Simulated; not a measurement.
# λ, α²F and ρ(T) of BaAs2Ru2 (I4/mmm)

Aim: how strongly do electrons couple to phonons in BaAs2Ru2 (I4/mmm), and what resistivity does that give?

Program: an electronic-structure code. Level of theory: DFT PBEsol, scalar-relativistic, plane waves, PAW. Results are calculated unless marked as measured.

**What experiment says.**

“Magnetic, Thermal, and Transport Properties of Layered Arsenides BaRu2As2 and SrRu2As2” (2009, arxiv:0901.4582) reports for BaRu2As2, by 4-probe DC resistivity (sintered polycrystalline pellet, small impurity content): resistivity at 310 K (polycrystalline average at 310 K) 170 μΩ cm; Sommerfeld coefficient γ (electronic heat capacity coefficient per mole formula unit) 4.9 ± 0.1 mJ/(mol K²).

### Step 1. The structure

It takes space group I4/mmm (No. 139, tetragonal). The conventional cell has a = 4.171 Å, b = 4.171 Å, c = 12.425 Å, α = 90.00°, β = 90.00°, γ = 90.00°. Ba has 8 As at 3.50 Å and 8 Ru at 3.74 Å nearest. Nearest to As lie 4 Ru at 2.42 Å and 4 Ba at 3.50 Å. Ru has 4 As at 2.42 Å and 4 Ru at 2.95 Å and 4 Ba at 3.74 Å nearest. Farther neighbours are not listed.

### Step 2. Relaxing cell and atoms

Lattice constant and positions set the bands and the force constants, so the cell is relaxed first.

input.yaml reads:

```yaml
crystal:
  lattice:
    - [-2.0856048413, 2.0856048413, 6.2124597899]
    - [2.0856048413, -2.0856048413, 6.2124597899]
    - [2.0856048413, 2.0856048413, -6.2124597899]
  atoms:
    - { symbol: Ba, position: [0.0, 0.0, 0.0] }
    - { symbol: As, position: [0.65136726, 0.65136726, 0.0] }
    - { symbol: As, position: [0.34863274, 0.34863274, 0.0] }
    - { symbol: Ru, position: [0.75, 0.25, 0.5] }
    - { symbol: Ru, position: [0.25, 0.75, 0.5] }
kpoints:
  mp_grid: { grid: [8, 8, 8] }
hamiltonian:
  xc: pbesol
scf:
  occupations: { method: gaussian, width: 0.1 }
output:
  forces: true
  stress: true
  eigenvalues: true
relax:
  adjacent_minimum: "off"
  f_tol: 0.005
  max_steps: 80
  cell: { stress_tol: 0.05 }
```

Command:

```bash
> dft run input.yaml --threads 16 --pin off --max-ram 61440MiB --backend cuda --events-out ev --progress --plain --runs-dir out
```

Numbers of over 12 decimals in the logs are rounded to 6 here.

The program printed:

```text
basis.fft_grid_basis auto: the FFT boxes are laid along the combinations [[1, 0, 1], [0, 1, 1], [0, 0, 1]] of the cell's own vectors, 4.171, 4.171 and 6.877 Å long. The dense box has 30×30×48 points. Along the cell's own vectors, as sized, it would have 48×48×48, 2.56 times as many. Of the 16 symmetry operations that the crystal satisfies within crystal.symmetry.tolerance (time reversal apart; of a slab, those that k [...]
Engine: dft, aarch64-unknown-linux-gnu
Pseudopotentials: kind: paw
Pseudopotential: Ba, paw, valence charge 10, recommended cutoff 420 eV (normal), Ba.paw
Pseudopotential: As, paw, valence charge 15, recommended cutoff 420 eV (normal), As.paw
Pseudopotential: Ru, paw, valence charge 16, recommended cutoff 420 eV (normal), Ru.paw
Functional definition: PBEsol
  exchange = pbesol_x
  correlation = pbesol_c
[...]
Crystal: 5 atoms, lattice volume = 108.091 Å³
Basis set: ecut = 420 eV, 2097 PW (Γ), FFT grids on a1+a3, a2+a3, a3, exchange–correlation on 60×60×96 points (8 copies of the dense FFT grid, shifted against one another)
Bands: 44, of which v1, the nominal top of the filled ones, is band 36 counted from 1 (35 counted from 0)
Symmetry: 16 space group operations
Space group: I4/mmm (ITA 139), of the structure as read, at distance tolerance 4.8e-5 Å
k-points: 59 of 512
Non-local potential: Ba, projectors of the file, l = 0: 3, l = 1: 2, l = 2: 2, l = 3: 2
Non-local potential: As, projectors of the file, l = 0: 2, l = 1: 2, l = 2: 3, l = 3: 1
Non-local potential: Ru, projectors of the file, l = 0: 3, l = 1: 2, l = 2: 2, l = 3: 1
PAW form: soft (Blöchl's): semilocal exchange-correlation on the pseudo side does not see the compensation charge
PAW frozen core: Ba, regenerated for the run's functional, and the local potential with it (the file was generated under x = pbe(κ = 0.804, μ = 0.219515), c = pbe(β = 0.066725))
PAW frozen core: As, regenerated for the run's functional, and the local potential with it (the file was generated under x = pbe(κ = 0.804, μ = 0.219515), c = pbe(β = 0.066725))
PAW frozen core: Ru, regenerated for the run's functional, and the local potential with it (the file was generated under x = pbe(κ = 0.804, μ = 0.219515), c = pbe(β = 0.066725))
PAW one-centre angular grid: Ba, 194 points (default); XC on 64 Gauss nodes
PAW one-centre angular grid: As, 590 points (default); XC on 64 Gauss nodes
PAW one-centre angular grid: Ru, 590 points (default); XC on 64 Gauss nodes
Initial density: superposition of atomic densities (neutral atoms: chi_scale 0, normalization atom), corrected by the library's trained network
Initial wavefunctions: pseudopotential atomic-orbital guess
[...]
Functional: x = pbesol(κ = 0.804, μ = 0.123457), c = pbesol(β = 0.046)
SCF iter   1: F=—  HF=-27125.109977 eV  |F-HF|=—  |Δ(HF+E_count)|=         —  Δρ=5.35e-3  dr2=3.28e-2  ethr=1.77e-3  ⟨swp⟩=8.2  Hψ=11051  notcnv=0
preconditioner: auto → Kerker (q_TF=auto, 2.550 Å⁻¹)  [metal: Δε(μ)=0.004 eV  Ē_g=8.354 eV  σ=0.100 eV  W_gap=0.02  n_scr=32 (ndim 8)  ℏωp=20.8 eV  f_vac=0.000  D(μ)=2.16/eV (n_scr^D=10)]
SCF iter   2: F=—  HF=-27125.103217 eV  |F-HF|=—  |Δ(HF+E_count)|=   6.76e-3  Δρ=2.74e-3  dr2=1.12e-2  ethr=4.56e-5  ⟨swp⟩=2.6  Hψ=5023  notcnv=0
[...]
SCF iter   8: F=-27125.100139 eV  HF=-27125.100139 eV  |F-HF|=2.27e-8  |Δ(HF+E_count)|=   6.61e-9  Δρ=4.03e-6  dr2=4.06e-8  ethr=1.39e-10  ⟨swp⟩=10.2  Hψ=15064  notcnv=0
SCF 1 converged in 8 iterations: F = -27125.100139 eV  dr2 = 4.06e-8
  greatest PAW one-centre occupation: 0.999 electrons in one spin orbital (limit 2), on the As atom at site 2 (counted from 0), in its partial waves of l = 2
relax step   1: F+E_penalty+E_count = -27125.10013853 eV  Δ(F+E_penalty+E_count) = +0.000e0 eV  max|allowed force component| = 5.107e-2 eV/Å  Δτ_max = 0.0000 Å  P = -3.048 GPa  Ω = 108.091 Å³  (8 SCF iters, dr2 threshold 1.00e-7 eV, accepted)
[...]
relax step   2: F+E_penalty+E_count = -27125.13316891 eV  Δ(F+E_penalty+E_count) = -3.303e-2 eV  max|allowed force component| = 1.776e-1 eV/Å  Δτ_max = 0.0705 Å  P = +1.530 GPa  Ω = 101.531 Å³  energy of the carried Pulay correction = +9.079e-4 eV  (7 SCF iters, dr2 threshold 5.00e-7 eV, accepted)
[...]
relax step   3: F+E_penalty+E_count = -27125.14830879 eV  Δ(F+E_penalty+E_count) = -1.514e-2 eV  max|allowed force component| = 3.569e-2 eV/Å  Δτ_max = 0.0287 Å  P = -0.194 GPa  Ω = 103.750 Å³  energy of the carried Pulay correction = +5.945e-4 eV  (7 SCF iters, dr2 threshold 5.00e-7 eV, accepted)
[...]
relax step   4: F+E_penalty+E_count = -27125.14899272 eV  Δ(F+E_penalty+E_count) = -6.839e-4 eV  max|allowed force component| = 1.327e-2 eV/Å  Δτ_max = 0.0001 Å  P = -0.068 GPa  Ω = 103.566 Å³  energy of the carried Pulay correction = +6.202e-4 eV  (6 SCF iters, dr2 threshold 5.00e-7 eV, accepted)
[...]
relax step   5: F+E_penalty+E_count = -27125.14915473 eV  Δ(F+E_penalty+E_count) = -1.620e-4 eV  max|allowed force component| = 1.444e-4 eV/Å  Δτ_max = 0.0001 Å  P = -0.000 GPa  Ω = 103.442 Å³  energy of the carried Pulay correction = +6.376e-4 eV  (6 SCF iters, dr2 threshold 8.35e-8 eV, accepted)
[...]
relax step   6: F+E_penalty+E_count = -27125.14854275 eV  Δ(F+E_penalty+E_count) = +6.120e-4 eV  max|allowed force component| = 3.979e-5 eV/Å  Δτ_max = 0.0000 Å  P = +0.003 GPa  Ω = 103.442 Å³  stress off target by 3.12e-3 GPa  SCF on the basis re-selected at this cell (its energy is not comparable with the rows above)  (6 SCF iters)
[...]
SCF converged after 6 iterations
Free energy (F): -27125.148543 eV
Harris-Foulkes:  -27125.148543 eV  (|F-HF|=0.00e0)
Internal energy: -27125.138224 eV  (E = F + TS)
E sigma→0 (E₀):  -27125.143384 eV
Entropy (-TS):   -0.010318 eV (-2.064 meV/atom)
Fermi energy:    14.240906 eV
--- Per-component energies (eV) ---
  E_band       = -730.940675
  E_kinetic    = 1414.366910
  E_local      = -8898.036436  (includes V_loc(G=0)·N_el)
  E_nonlocal   = -581.384558
  E_hartree    = 4068.523895
  E_xc         = -706.052393
  E_vxc        = -775.414248  (∫ρ·V_xc dr)
  E_paw        = -15530.582813  (= ΣΔE_a)
  E_vpaw       = -27.519701  (= ΣTr[D̂ρ^β])
  E_aug_tail   = -0.000386  (compensation charges beyond the density's cutoff)
  E_ewald      = -6894.563325
  E_core_change = 2.590882  (= ΣΔE_core)
  E_smearing   = -0.010318  (= −TS)
  E_closure    = 0.000000  (closes the sum)
  Σ components = -27125.148543   (vs F -27125.148543, Δ=0.00e0)
--- Forces (eV/Å), atoms counted from 1 ---
  atom   1  Ba     0.00000000     0.00000000     0.00000000
  atom   2  As    -0.00000000    -0.00000000     0.00003979
  atom   3  As     0.00000000     0.00000000    -0.00003979
  atom   4  Ru    -0.00000000    -0.00000000     0.00000000
  atom   5  Ru    -0.00000000    -0.00000000    -0.00000000
  max |Σ_I F_I| component: 3.04e-18 eV/Å
--- Stress (GPa, compression-positive) ---
        0.002791       0.000000       0.000000
        0.000000       0.002791       0.000000
        0.000000      -0.000000       0.003116
  P = ⅓ Tr σ = 0.0029 GPa (0.029 kbar)
--- Band table (eV; the first three rows and the last of 59) ---
  k-point 0: bands = [... 32 lower, 13.2156, 14.0568, 14.1138, 14.1138, 14.6186, 15.4754, 16.7181, 17.3012, ... 4 higher]
  k-point 1: bands = [... 32 lower, 13.2589, 13.7093, 13.7596, 13.8052, 14.7767, 15.5610, 15.9865, 17.3723, ... 4 higher]
  k-point 2: bands = [... 32 lower, 12.9223, 13.1560, 13.2268, 13.4160, 14.9928, 15.4964, 15.6955, 16.7337, ... 4 higher]
  k-point 58: bands = [... 32 lower, 13.9954, 14.0746, 14.5472, 14.5472, 14.8628, 15.4754, 15.9593, 17.6334, ... 4 higher]
--- Relaxed structure (5 steps of the walk, 5 accepted, 1 SCFs on fresh bases) ---
  F+E_penalty+E_count = -27125.14854275 eV   max|allowed force component| = 3.979e-5 eV/Å   (the final SCF, on the basis selected at the relaxed cell)
  cell:  # Å, volume = 103.4416 Å³
    - [-2.071162, 2.071162, 6.028469]
    - [2.071162, -2.071162, 6.028469]
    - [2.071162, 2.071162, -6.028469]
  atoms:
    - { symbol: Ba, position: [-1.6775792094397895e-19, -1.677579209439779e-19, 0] }
    - { symbol: As, position: [0.648014, 0.648014, 0] }
    - { symbol: As, position: [0.351986, 0.351986, 0] }
    - { symbol: Ru, position: [0.750000, 0.250000, 0.500000] }
    - { symbol: Ru, position: [0.250000, 0.750000, 0.500000] }
```

It took 5.4 s on 1 × NVIDIA GB200 with 16 threads of Arm Neoverse V2, shared host; peak memory 1.1 GiB; 14 s of CPU time.

The steps of the relaxation:

```tsv
step	energy less that of the first step (eV)	largest force component (eV/Å)	pressure (GPa)	volume (Å³)
1	0.0000	0.0511	-3.05	108.09
2	-0.0330	0.1776	1.53	101.53
3	-0.0482	0.0357	-0.19	103.75
4	-0.0489	0.0133	-0.07	103.57
5	-0.0490	0.0001	0.00	103.44
6	-0.0484	0.0000	0.00	103.44
```

The log counts 1 steps on a newly chosen plane-wave basis, not all of them marked here; energy and pressure can jump at such steps.

The run keeps the 16 symmetry operations that it works with, so distortions that break them were not tested.

```tsv
conventional cell, symmetrised	before	after	change
a (Å)	4.171	4.142	-0.7 %
b (Å)	4.171	4.142	-0.7 %
c (Å)	12.425	12.057	-3.0 %
volume (Å³/atom)	21.62	20.69	-4.3 %
```

The atoms that moved most (Å, as changes of fractional coordinates times the final cell):

```tsv
atom	dx	dy	dz	length
As2	0.000	0.000	-0.040	0.040
As3	0.000	0.000	0.040	0.040
```

Final coordinates:

```xyz
5
Lattice="-2.0712 2.0712 6.0285 2.0712 -2.0712 6.0285 2.0712 2.0712 -6.0285" Properties=species:S:1:pos:R:3 pbc="T T T"
Ba    0.0000    0.0000    0.0000
As    0.0000    0.0000    7.8131
As    0.0000    0.0000    4.2439
Ru    0.0000    2.0712    3.0142
Ru    2.0712    0.0000    3.0142
```

Numbers from this step:

| Quantity | Value |
| --- | --- |
| pressure | 0.002900 GPa |
| volume per atom | 20.69 Å³ |
| metallic on mesh | yes |
| gap on the k-mesh | 0 eV |

The largest force is now 4.0e-5 eV/Å and the largest stress component 0.0031 GPa.

### Step 3. Relaxing tightly for phonons

No force is left; the cell is relaxed once more with another smearing and tight thresholds.

input.yaml reads:

```yaml
crystal:
  lattice:
    - [-2.0711619067, 2.0711619067, 6.0284692797]
    - [2.0711619067, -2.0711619067, 6.0284692797]
    - [2.0711619067, 2.0711619067, -6.0284692797]
  atoms:
    - { symbol: Ba, position: [0.0, 0.0, 0.0] }
    - { symbol: As, position: [0.6480139435, 0.6480139435, 0.0] }
    - { symbol: As, position: [0.3519860565, 0.3519860565, 0.0] }
    - { symbol: Ru, position: [0.75, 0.25, 0.5] }
    - { symbol: Ru, position: [0.25, 0.75, 0.5] }
kpoints:
  mp_grid: { grid: [10, 10, 10] }
hamiltonian:
  xc: pbesol
scf:
  occupations: { method: methfessel_paxton, width: 0.2 }
output:
  forces: true
  stress: true
  eigenvalues: true
relax:
  adjacent_minimum: "off"
  f_tol: 0.001
  max_steps: 60
  cell: { stress_tol: 0.01 }
```

The program printed:

```text
[the first part of the log is left out]
  E_core_change = 2.590882  (= ΣΔE_core)
  E_smearing   = 0.003349  (= −TS)
  E_closure    = 0.000000  (closes the sum)
  Σ components = -27125.148267   (vs F -27125.148267, Δ=0.00e0)
--- Forces (eV/Å), atoms counted from 1 ---
  atom   1  Ba    -0.00000000     0.00000000    -0.00000000
  atom   2  As    -0.00000000    -0.00000000    -0.00001228
  atom   3  As     0.00000000    -0.00000000     0.00001228
  atom   4  Ru     0.00000000    -0.00000000     0.00000000
[...]
--- Band table (eV; the first three rows and the last of 102) ---
[...]
--- Relaxed structure (3 steps of the walk, 3 accepted, 1 SCFs on fresh bases) ---
[...]
cell:  # Å, volume = 103.4237 Å³
    - [-2.071756, 2.071756, 6.023971]
    - [2.071756, -2.071756, 6.023971]
    - [2.071756, 2.071756, -6.023971]
  atoms:
    - { symbol: Ba, position: [0, 0, 0] }
    - { symbol: As, position: [0.648043, 0.648043, 0] }
    - { symbol: As, position: [0.351957, 0.351957, 0] }
    - { symbol: Ru, position: [0.750000, 0.250000, 0.500000] }
    - { symbol: Ru, position: [0.250000, 0.750000, 0.500000] }
[key lines of the parts left out:]
P = ⅓ Tr σ = 0.0055 GPa (0.055 kbar)
```

The job ended after 4.2 s (1 × NVIDIA GB200 with 16 threads; peak memory 1.1 GiB).

Little changed from the start: no atom moved by 0.005 Å and no cell edge by 0.1 %.

Numbers from this step:

```
pressure        : 0.005520 GPa
volume per atom : 20.68 Å³
```

The largest force is now 1.2e-5 eV/Å and the largest stress component 0.0059 GPa, small enough for phonons.

[end of part 1 of 3]

[Logs are printed without paths, hosts, clocks, repeated set-up lines and the standing remarks that a program may print on its own settings, such as how far it seeks lower states.]

[Hosts, paths, dates, database ids (printed as entryN), source tags and the programs' standing remarks are cut or masked in the printed files.]
